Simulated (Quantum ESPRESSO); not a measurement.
# PbI2 (P-3m1): phonons by level of theory, part 3 of 5

Aim: how far do the phonons of PbI2 (P-3m1) hang on the functional and the potentials?

Quantum ESPRESSO 7.5; DFT LDA, scalar-relativistic, plane waves, PseudoDojo norm-conserving pseudopotentials.

So far, highest mode moved by the LO-TO term (cm⁻¹): step 7 (the LO-TO splitting (1 0 0)) 113; step 8 (q direction 0×0×1) 126; step 9 (q direction 1×1×1) 123.

**10. Relaxing the cell and atoms, PBE, PseudoDojo NC**

Each level has its own equilibrium cell, and frequencies belong to that cell.

The potential files change with the level, under the same file names as before.

This step: DFT PBE, scalar-relativistic, plane waves, PseudoDojo norm-conserving pseudopotentials (Quantum ESPRESSO 7.5).

Input file relax.in:

```
&control
   calculation = 'vc-relax'
   prefix = 'x'
   outdir = './tmp'
   pseudo_dir = './pseudo'
   tprnfor = .true.
   tstress = .true.
   forc_conv_thr = 2.0d-05
   etot_conv_thr = 1.0d-07
   nstep = 40
/
&system
   ibrav = 0
   nat = 3
   ntyp = 2
   ecutwfc = 84
   occupations = 'fixed'
   nbnd = 16
/
&electrons
   conv_thr = 1.0d-11
   mixing_beta = 0.7
   electron_maxstep = 100
/
&ions
/
&cell
   press_conv_thr = 0.2
/
ATOMIC_SPECIES
 Pb    207.2000  Pb.upf
 I     126.9045  I.upf
CELL_PARAMETERS angstrom
     4.469506211    0.000000000    0.000000000
    -2.234753106    3.870705921    0.000000000
     0.000000000    0.000000000    6.782067621
ATOMIC_POSITIONS crystal
 Pb     0.000000000   0.000000000   0.000000000
 I      0.333333333   0.666666667   0.274801388
 I      0.666666667   0.333333333   0.725198612
K_POINTS automatic
 6 6 4 0 0 0
```

Command:

```console
> OMP_NUM_THREADS=1 mpirun -n 4 pw.x -nk 4 -in relax.in > relax.out
```

What it wrote:

```text
[banners, grids, parts of the stress and lines that vanish by symmetry left out]
[banner, memory and clock lines left out]
Program PWSCF v.7.5

[...]
kinetic-energy cutoff     =      84.0000  Ry
     charge density cutoff     =     336.0000  Ry
     scf convergence threshold =      1.0E-11
[...]
energy convergence thresh.=      1.0E-07
     force convergence thresh. =      2.0E-05
     press convergence thresh. =      2.0E-01
     Exchange-correlation= PBE
                           (   1   4   3   4   0   0   0)
[...]
12 Sym. Ops., with inversion, found
[...]
number of k points=    24
[...]
End of self-consistent calculation
[...]
highest occupied, lowest unoccupied level (ev):     4.8990    6.9752
!    total energy              =    -192.65453843 Ry
[...]
convergence has been achieved in  11 iterations
[...]
charge density cutoff     =     336.0000  Ry
     scf convergence threshold =      1.0E-13
[...]
press convergence thresh. =      2.0E-01
     Exchange-correlation= PBE
                           (   1   4   3   4   0   0   0)
[...]
12 Sym. Ops., with inversion, found
[...]
number of k points=    24
[...]
End of self-consistent calculation
[...]
highest occupied, lowest unoccupied level (ev):     2.1720    4.6023
!    total energy              =    -192.66669184 Ry
[...]
convergence has been achieved in  13 iterations
[...]
atom    1 type  1   force =     0.00000000    0.00000000    0.00000000
     atom    2 type  2   force =    -0.00000000   -0.00000000    0.00000281
     atom    3 type  2   force =     0.00000000   -0.00000000   -0.00000281
     Total force =     0.000004     Total SCF correction =     0.000000
[...]
total   stress  (Ry/bohr**3)                   (kbar)     P=        0.03
[...]
XML data file, charge density, pseudopotentials, collected wavefunctions
```

Run time: 4.6 min. Hardware: 4 MPI ranks of Intel Xeon 6975P-C (Granite Rapids), shared host.

Step by step (22 of 25):

```tsv
step	energy less that of the first step (eV)	largest force (eV/Å)	pressure (GPa)	volume (Å³)
1	0.0000	0.2116	3.19	117.33
2	-0.0356	0.1071	2.53	119.25
3	-0.0655	0.0061	1.88	121.40
4	-0.0950	0.1227	1.03	124.69
6	-0.1159	0.2672	-0.05	130.44
7	-0.1215	0.2643	-0.19	131.90
8	-0.1288	0.2435	-0.28	133.48
9	-0.1379	0.2001	-0.31	135.36
10	-0.1476	0.1247	-0.26	137.67
11	-0.1528	0.0254	-0.11	139.90
12	-0.1533	0.0040	-0.04	139.99
14	-0.1547	0.0388	0.15	139.38
15	-0.1555	0.0455	0.21	139.16
16	-0.1566	0.0473	0.24	139.12
17	-0.1581	0.0448	0.25	139.32
18	-0.1599	0.0377	0.24	139.91
19	-0.1619	0.0248	0.20	141.14
20	-0.1636	0.0062	0.11	143.56
22	-0.1643	0.0000	0.01	146.69
23	-0.1644	0.0002	0.00	146.95
24	-0.1644	0.0001	0.00	146.93
25	-0.1654	0.0001	0.00	146.93
```

```tsv
cell as run	before	after	change
a (Å)	4.470	4.673	+4.5 %
b (Å)	4.470	4.673	+4.5 %
c (Å)	6.782	7.770	+14.6 %
volume (Å³/atom)	39.11	48.98	+25.2 %
```

The atoms that moved most (Å, as changes of fractional coordinates times the final cell):

```tsv
atom	dx	dy	dz	length
I2	0.000	0.000	-0.276	0.276
I3	0.000	0.000	0.276	0.276
```

Final coordinates:

```xyz
3
Lattice="4.6729 0.0000 0.0000 -2.3364 4.0468 0.0000 0.0000 0.0000 7.7696" Properties=species:S:1:pos:R:3 pbc="T T T"
Pb    0.0000    0.0000    0.0000
I     0.0000    2.6979    1.8591
I     2.3364    1.3489    5.9106
```

Numbers from this step:

| Quantity | Value |
| --- | --- |
| volume per atom | 48.98 Å³ |
| pressure | 0.003000 GPa |
| gap on the k-mesh | 2.430 eV |

The volume changes by +25.2 % from the cell with which this run began.

**11. Ground state, PBE, PseudoDojo NC**

Input file scf.in:

```
&control
   calculation = 'scf'
   prefix = 'x'
   outdir = './tmp'
   pseudo_dir = './pseudo'
   tprnfor = .true.
   tstress = .true.
/
&system
   ibrav = 0
   nat = 3
   ntyp = 2
   ecutwfc = 70.0
   occupations = 'fixed'
   nbnd = 16
/
&electrons
   conv_thr = 1.0d-12
   mixing_beta = 0.7
   electron_maxstep = 100
/
ATOMIC_SPECIES
 Pb    207.2000  Pb.upf
 I     126.9045  I.upf
CELL_PARAMETERS angstrom
     4.672865785    0.000000000    0.000000000
    -2.336432893    4.046820478    0.000000000
     0.000000000    0.000000000    7.769625064
ATOMIC_POSITIONS crystal
 Pb     0.000000000   0.000000000   0.000000000
 I      0.333333333   0.666666667   0.239273293
 I      0.666666667   0.333333333   0.760726707
K_POINTS automatic
 6 6 4 0 0 0
```

Command:

```console
> OMP_NUM_THREADS=1 mpirun -n 4 pw.x -nk 4 -in scf.in > scf.out
```

What it wrote:

```text
[banners, grids, parts of the stress and lines that vanish by symmetry left out]
[banner, memory and clock lines left out]
Program PWSCF v.7.5

[...]
kinetic-energy cutoff     =      70.0000  Ry
     charge density cutoff     =     280.0000  Ry
     scf convergence threshold =      1.0E-12
[...]
Exchange-correlation= PBE
                           (   1   4   3   4   0   0   0)
[...]
12 Sym. Ops., with inversion, found
[...]
number of k points=    24
[...]
End of self-consistent calculation
[...]
highest occupied, lowest unoccupied level (ev):     2.1720    4.6024
!    total energy              =    -192.66662544 Ry
[...]
convergence has been achieved in  12 iterations
[...]
atom    1 type  1   force =     0.00000000    0.00000000    0.00000000
     atom    2 type  2   force =     0.00000000    0.00000000    0.00000647
     atom    3 type  2   force =    -0.00000000   -0.00000000   -0.00000647
     Total force =     0.000009     Total SCF correction =     0.000002
[...]
total   stress  (Ry/bohr**3)                   (kbar)     P=        0.02
[...]
XML data file, charge density, pseudopotentials, collected wavefunctions
```

Run time: 16 s. Hardware: 4 MPI ranks.

Numbers from this step:

* pressure: 0.002333 GPa

**12. Linear response at Γ, PBE, PseudoDojo NC**

It starts from a fresh copy of the ground state of step 11.

Input file ph.in:

```
phonons
&inputph
   prefix = 'x'
   outdir = './tmp'
   fildyn = 'g.dyn'
   tr2_ph = 1.0d-18
   epsil = .true.
/
0.000000000000 0.000000000000 0.000000000000
```

Command:

```console
> OMP_NUM_THREADS=1 mpirun -n 4 ph.x -nk 4 -in ph.in > ph.out
```

What it wrote:

```text
[banners, grids, parts of the stress and lines that vanish by symmetry left out]
[banner, memory and clock lines left out]
Program PHONON v.7.5

[...]
Exchange-correlation= PBE
                           (   1   4   3   4   0   0   0)
[...]
kinetic-energy cut-off    =      70.0000  Ry
     charge density cut-off    =     280.0000  Ry
     convergence threshold     =      1.0E-18
[...]
Exchange-correlation= PBE
                           (   1   4   3   4   0   0   0)
[...]
q = (   0.0000000   0.0000000   0.0000000 )
     13 Sym.Ops. (with q -> -q+G )
     G cutoff =  553.0478  (  78601 G-vectors)     FFT grid: ( 48, 48, 80)
     number of k points=    24
[...]
Mode symmetry, D_3d (-3m)  point group:
[...]
Dielectric constant
[...]
End of electric fields calculation
          Dielectric constant in cartesian axis
          (       5.804956083       0.000000001       0.000000000 )
[...]
atom    2  I     Mean Z*:       -1.57460
[...]
atom    3  I     Mean Z*:       -1.57460
[...]
q = (    0.000000000   0.000000000   0.000000000 )
[...]
freq (    1) =       0.031134 [THz] =       1.038513 [cm-1]
     freq (    2) =       0.031134 [THz] =       1.038513 [cm-1]
     freq (    3) =       0.034177 [THz] =       1.140022 [cm-1]
     freq (    4) =       1.618775 [THz] =      53.996528 [cm-1]
     freq (    5) =       1.618775 [THz] =      53.996528 [cm-1]
     freq (    6) =       2.102032 [THz] =      70.116246 [cm-1]
     freq (    7) =       2.102032 [THz] =      70.116246 [cm-1]
     freq (    8) =       2.511794 [THz] =      83.784440 [cm-1]
     freq (    9) =       3.231156 [THz] =     107.779753 [cm-1]
[...]
Mode symmetry, D_3d (-3m)  point group:
     freq (   1-   2) =          1.0  [cm-1]   --> E_u  L_3'       I
     freq (   3-   3) =          1.1  [cm-1]   --> A_2u L_2'       I
     freq (   4-   5) =         54.0  [cm-1]   --> E_u  L_3'       I
     freq (   6-   7) =         70.1  [cm-1]   --> E_g  L_3        R
     freq (   8-   8) =         83.8  [cm-1]   --> A_1g L_1        R
     freq (   9-   9) =        107.8  [cm-1]   --> A_2u L_2'       I
```

Wall time 6.8 min (4 MPI ranks); 27 min of CPU time.

This step gave:

```yaml
miss_of_the_charge_sum_rule: 0.02339 e
largest_acoustic_frequency_at_the_zone_centre_before_the_sum_rule: 1.14 cm⁻¹
highest_optical_zone_centre_mode_no_lo_to_term: 107.8 cm⁻¹
lowest_optical_zone_centre_mode: 54 cm⁻¹
mean_high_frequency_dielectric_constant: 5.054
largest_born_charge_in_size_third_of_the_trace: 3.144 e
```

Born charge (rows field, columns displacement), before the sum rule (e), principal values of the symmetric part by kind of site:

```tsv
atom	atoms with these values	low	middle	high	mean
Pb1	1	1.38	4.03	4.03	3.14
I2	2	-2.03	-2.03	-0.69	-1.58
```

In full for Pb1:

```
4.03 0.00 0.00
0.00 4.03 0.00
0.00 0.00 1.38
```

The acoustic modes at Γ come out as far as 1.1 cm⁻¹ from zero, where they should vanish, a small numerical error; the Born charges miss their sum rule by 0.023 e, which is fair.

**13. Zone-centre analysis, PBE, PseudoDojo NC**

Input file dynmat.in:

```
&input
   fildyn = 'g.dyn'
   asr = 'crystal'
   fileig = 'dynmat.eig'
   lperm = .true.
/
```

Command:

```console
> dynmat.x -in dynmat.in > dynmat.out
```

What it wrote:

```text
[banners, grids, parts of the stress and lines that vanish by symmetry left out]
[banner, memory and clock lines left out]
Program DYNMAT v.7.5

     Reading Dynamical Matrix from file g.dyn
     ...Force constants read
     ...epsilon and Z* read
     Acoustic Sum Rule: || Z*(ASR) - Z*(orig)|| =    1.908848E-02
     Acoustic Sum Rule: ||dyn(ASR) - dyn(orig)||=    6.368938E-05
     A direction for q was not specified:TO-LO splitting will be absent

     Polarizability (A^3 units)
     multiply by 0.425301 for Clausius-Mossotti correction
        56.179371    0.000000    0.000000
         0.000000   56.179371    0.000000
[...]
IR activities are in (D/A)^2/amu units

# mode   [cm-1]    [THz]      IR
    1     -0.00   -0.0000    0.0000
    2      0.00    0.0000    0.0000
[...]
8     83.78    2.5118    0.0000
    9    107.78    3.2312    0.3829

Electronic dielectric permittivity tensor (relative, adimensional)
[...]
... with zone-center polar mode contributions
[...]
-0.000000   22.200662    0.000000
        -0.000000    0.000000    4.030030

[end of the log left out, with the tail of the file of modes that dynmat.x writes under the same name]
```

Wall time 0.62 s (1 thread).

Read from the output:

- lowest optical zone-centre mode: 54.01 cm⁻¹
- mean static dielectric constant: 16.14

Unit eigenvectors of the mass-weighted matrix after the sum rule; no LO-TO term. Modes at Γ, with each element's share of the kinetic energy:

```tsv
mode	frequency (cm⁻¹)	symmetry	Pb %	I %
1	0.0	acoustic	45	55
2	0.0	acoustic	45	55
3	0.0	acoustic	45	55
4	54.0	Eu	55	45
5	54.0	Eu	55	45
6	70.1	Eg	0	100
7	70.1	Eg	0	100
8	83.8	A1g	0	100
9	107.8	A2u	55	45
```

Displacements in mode 4 (54.0 cm⁻¹), the largest set to 1:
```
Pb1 -0.05  1.00  0.00
I2   0.04 -0.82  0.00
I3   0.04 -0.82  0.00
```

Displacements in mode 9 (107.8 cm⁻¹), the largest set to 1:
```
Pb1  0.00  0.00  1.00
I2   0.00  0.00 -0.82
I3   0.00  0.00 -0.82
```

With PBE and PseudoDojo NC the highest optical mode lies at 108 cm⁻¹, -7.1 % from the first level, in a cell 25.2 % larger.

(Continued in part 4 of 5.)

[Host names and launcher messages were left out of these logs when they were recorded.]

[Logs are printed without paths, hosts, clocks, repeated set-up lines and the standing remarks that a program may print on its own settings, such as how far it seeks lower states.]

[Hosts, paths, dates, database ids (printed as entryN), source tags and the programs' standing remarks are cut or masked in the printed files.]
